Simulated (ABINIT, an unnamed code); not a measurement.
Planning a run of ABINIT 10.8.3 on CaO2 (I4/mmm). The input:

```
acell 3*1.0 Angstrom
rprim 
  -1.640122151100 1.640122151100 3.357568460000
  1.640122151100 -1.640122151100 3.357568460000
  1.640122151100 1.640122151100 -3.357568460000
ntypat 2
znucl 20 8
natom 3
typat 1 2 2
xred 
  0.500000000000 0.500000000000 0.000000000000
  0.887950980000 0.887950980000 0.000000000000
  0.112049020000 0.112049020000 0.000000000000
pp_dirpath "pseudos"
pseudos "Ca.upf, O.upf"
ecut 36
ngkpt 4 4 4
nshiftk 1
shiftk 0 0 0
kptopt 1
chksymbreak 0
istwfk *1
occopt 1
irdwfk 1
optdriver 4
nband 19
gwcalctyp 0
ecutsigx 36
symsigma 1
nkptgw 3
kptgw 
  0.5000000000 0.5000000000 0.5000000000
  -0.2500000000 -0.2500000000 0.2500000000
  0.0000000000 0.0000000000 0.0000000000
bdgw 
  10 13
  10 13
  10 13
ecuteps 2.3
irdscr 1
ppmodel 1
indata_prefix "in"
outdata_prefix "out"
tmpdata_prefix "tmp"
```

```sh
OMP_NUM_THREADS=1 mpirun -n 4 abinit run.abi > log
```

Estimate wall time and host memory on 4 MPI ranks of Arm Neoverse V2, shared host.

It took 27 s; on shared hardware allow 14 s to 55 s. Peak host memory was 7.7 GiB.

[Paths, hosts, dates, memory and timing lines, banners, echoed tables and standing remarks are left out of the program output.]

[Logs are printed without paths, hosts, clocks, repeated set-up lines and the standing remarks that a program may print on its own settings, such as how far it seeks lower states.]

[Runs of the session that timed out or met a known fault of the program may be left out.]

[Hosts, paths, dates, database ids (printed as entryN), source tags and the programs' standing remarks are cut or masked in the printed files.]

[G0W0 gaps are taken among the corrected bands and points alone; a level outside them can change the order at an edge.]

[Where the unnamed code stands beside ABINIT at settings called matched, ABINIT's density can come from a denser mesh and the files from another edition; pairs whose starting gaps differed by over 0.03 eV were left out, so agreement reads better than it is.]
